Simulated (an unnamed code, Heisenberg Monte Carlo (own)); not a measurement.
# VF3: the spin model worked by hand

The couplings of VF3 come from one DFT run. What ordering temperature do they give in mean field, and can the program's values be reproduced by hand?

Method: PBEsol with U = 3.2 eV on V d; plane-wave spin-polarised DFT, collinear, default PAW files, exchange couplings from one run's states, in the unnamed code.

In doubt: couplings from runs with rigid moments are approximate, which bears on exchange couplings and what follows from them.

## (1) The structure

It takes space group R-3c (No. 167, trigonal). The conventional cell has a = 5.168 Å, b = 5.168 Å, c = 13.438 Å, α = 90.00°, β = 90.00°, γ = 120.00°. V has 6 F at 1.94 Å nearest. Nearest to F lie 2 V at 1.94 Å. Nearest to F lie 2 V at 1.94 Å. Farther neighbours and most contacts between anions are not listed.

## (2) What the run gave

Input file input.yaml:

```yaml
crystal:
  lattice:
    - [2.584, 1.4918730956, 4.4793333333]
    - [-5.168, 2.9837461912, 8.9586666666]
    - [-2.584, -1.4918730956, 8.9586666666]
  atoms:
    - { symbol: V, position: [0.0, 0.0, 0.0], spin: 1.5 }
    - { symbol: V, position: [0.0, 0.5, 0.0], spin: -1.5 }
    - { symbol: V, position: [0.5, 0.0, 0.5], spin: -1.5 }
    - { symbol: V, position: [0.5, 0.5, 0.5], spin: 1.5 }
    - { symbol: F, position: [0.6501, 0.29995, 0.25] }
    - { symbol: F, position: [0.6501, 0.79995, 0.25] }
    - { symbol: F, position: [0.25, 0.9001, 0.8499] }
    - { symbol: F, position: [0.25, 0.4001, 0.8499] }
    - { symbol: F, position: [0.8499, 0.79995, 0.6501] }
    - { symbol: F, position: [0.8499, 0.29995, 0.6501] }
    - { symbol: F, position: [0.3499, 0.70005, 0.75] }
    - { symbol: F, position: [0.3499, 0.20005, 0.75] }
    - { symbol: F, position: [0.75, 0.0999, 0.1501] }
    - { symbol: F, position: [0.75, 0.5999, 0.1501] }
    - { symbol: F, position: [0.1501, 0.20005, 0.3499] }
    - { symbol: F, position: [0.1501, 0.70005, 0.3499] }
magnetization:
  spin_polarized: true
kpoints:
  mp_grid: { grid: [6, 3, 6] }
  band_path:
    path:
      - [0.0, 0.0, 0.0]
      - [0.0, 0.5, 0.0]
      - [0.5, 1.0, 0.5]
      - [0.5, 0.5, 0.5]
      - [0.0, 0.0, 0.0]
      - [0.5, 1.0, 1.0]
      - [0.5, 1.5, 1.0]
    npoints: 11
hamiltonian:
  xc: pbesol
  hubbard:
    sites: [{ species: V, l: d, u_eff: 3.2, starting_ns: occupation_matrices }]
    projectors: ortho-atomic
scf:
  occupations: { method: fermi_dirac, width: 0.02 }
  lower_state_search: "off"
output:
  write_bands: true
  eigenstates:
    nscf_kmesh: { grid: [8, 4, 8] }
    top_band: c102
    exchange_couplings: { magnetic: [{ species: V }], moments: rigid }
checkpoint:
  read: ground.run
```

Command:

```
> dft run input.yaml --threads 4 --pin off --max-ram 8192MiB --backend cpu --events-out ev --progress --plain --runs-dir out
```

Numbers of over 12 decimals in the logs are rounded to 6 here.

Output:

```text
[...]
k-point 0 ↑: bands = [... 64 lower, 3.0629, 3.3723, 4.2617, 4.2938, 6.0121, 6.7506, 7.2791, 7.2958, ... 15 higher]
  k-point 1 ↑: bands = [... 64 lower, 3.2319, 3.4710, 4.2261, 4.2707, 6.0743, 6.7029, 7.3308, 7.4363, ... 15 higher]
  k-point 2 ↑: bands = [... 64 lower, 3.5773, 3.6808, 4.1072, 4.1578, 6.2253, 6.5755, 7.4594, 7.7855, ... 15 higher]
  k-point 39 ↓: bands = [... 64 lower, 3.7617, 3.7617, 3.9948, 3.9948, 6.4520, 6.4520, 7.5861, 7.5861, ... 15 higher]
Occupation matrices written to <dir>
[key lines of the parts left out:]
SCF converged after 12 iterations
Magnetization: 0.0000 μB (68.0000 up, 68.0000 down)
Free energy (F): -21151.290756 eV
Fermi energy:    5.173342 eV
```

It took 4.1 min on 4 threads of Arm Neoverse V1, shared host; peak memory 4 GiB.

This run about the antiferromagnetic state, at rigid moments, gave the couplings below. The convention is E = −Σ J_ij e_i·e_j over ordered pairs of unit vectors, so every pair counts twice and J > 0 favours parallel moments. The V atoms that carry the moments see the same couplings, so one of them stands for all; s is +1 for neighbours whose moment is parallel in this state and −1 for opposed ones.

```tsv
distance (Å)	neighbours z	s	J (meV)
3.73	2	-1	-0.544
3.73	4	+1	0.255
5.17	2	+1	-0.0149
5.17	4	-1	-0.0255
5.38	2	+1	-0.00393
5.38	4	-1	-0.0106
```

Shells beyond 5.38 Å are left out: from this cut on the running sum stays, over the next shells, within 2.5 % of the sum out to 10.8 Å, so closeness to the program's value is partly built in; the exercise shows the formula.

## (3) Mean-field temperature

In mean field each spin sees h = 2 J₀ m along its own direction, with J₀ = Σ z s J (the 2 comes from counting each pair twice). For classical unit spins m = coth x − 1/x with x = h/k_BT, which is x/3 for small x, so order sets in at k_BT = 2 J₀/3.

| distance (Å) | z × s × J | term (meV) | running J₀ (meV) | 2 J₀/3k_B (K) |
| --- | --- | --- | --- | --- |
| 3.73 | 2 × (-1) × (-0.544) | 1.09 | 1.09 | 8.42 |
| 3.73 | 4 × (+1) × (0.255) | 1.02 | 2.11 | 16.3 |
| 5.17 | 2 × (+1) × (-0.0149) | -0.0298 | 2.08 | 16.1 |
| 5.17 | 4 × (-1) × (-0.0255) | 0.102 | 2.18 | 16.9 |
| 5.38 | 2 × (+1) × (-0.00393) | -0.00786 | 2.17 | 16.8 |
| 5.38 | 4 × (-1) × (-0.0106) | 0.0424 | 2.21 | 17.1 |

With k_B = 0.08617 meV/K: T = 2 × 2.215 / (3 × 0.08617) = 17.1 K. The program, summing all shells, gives 17.5 K.

## (4) Energies of other orders

The energy of a collinear order is −Σ z s J a spin, with the signs s of that order. Summed by program over every pair out to 10.8 Å, against the free energies of self-consistent runs at a smearing of 0.02 eV (meV a magnetic atom, above «antiferro q=(0,1/2,1/2) +−−+»; q in fractions of the reciprocal vectors of the smallest cell):

| typed order | from the couplings | self-consistent | largest moment (μB) |
| --- | --- | --- | --- |
| antiferro q=(0,1/2,1/2) +−+− | 4.23 | 0.193 | 1.52 |
| antiferro +− | 2.34 | 0.260 | 1.51 |
| ferro ++ | 2.46 | 0.820 | 1.53 |
| antiferro q=(0,0,1/2) +−+− | 2.27 | 1.03 | 1.52 |
| antiferro q=(1/2,1/2,1/2) +−+− | 2.37 | 1.18 | 1.52 |

## (5) What came out

| Item | Value |
| --- | --- |
| J₀ from the table | 2.21 meV |
| mean-field temperature by hand | 17.1 K |
| mean-field temperature of the program | 17.5 K |

**Reading.** The table gives J₀ = 2.21 meV and a mean-field temperature of 17.1 K, 2.0 % from the program's value. Summed by distance, the neighbours at 3.73 Å support the order most, with 2.11 meV. The couplings miss the energies of the other orders by up to 2095 %; leaving out the last 1 Å of pairs moves the sums by under 0.01 meV. Fluctuations lower the estimate: 11.4 K by Tyablikov, 11.9 K by Monte Carlo (own code), smoothed heat-capacity peak and 13.0 K by its susceptibility peak, against 17.5 K in mean field.

To bear in mind: This exercise is set only for crystals whose listed pairs give the program's mean-field value within 4 %, so that agreement is no test of the method. Temperatures are for classical spins of fixed length. Couplings at rigid moments can miss size and sign. The cell is a database entry; whether it is the phase that this substance takes at low temperature was not checked, so the results belong to this structure alone. The program's own search for lower states was off in the run that this rests on.

[Logs and program files are shortened in this print: banners, set-up blocks, solver, clock and traceback lines can be left out without a mark of their own.]

[Logs are printed without paths, hosts, clocks, repeated set-up lines and the standing remarks that a program may print on its own settings, such as how far it seeks lower states.]

[Hosts, paths, dates, database ids (printed as entryN), source tags and the programs' standing remarks are cut or masked in the printed files.]

[Where a cell is said to come from a database of computed structures, the database is the Materials Project.]
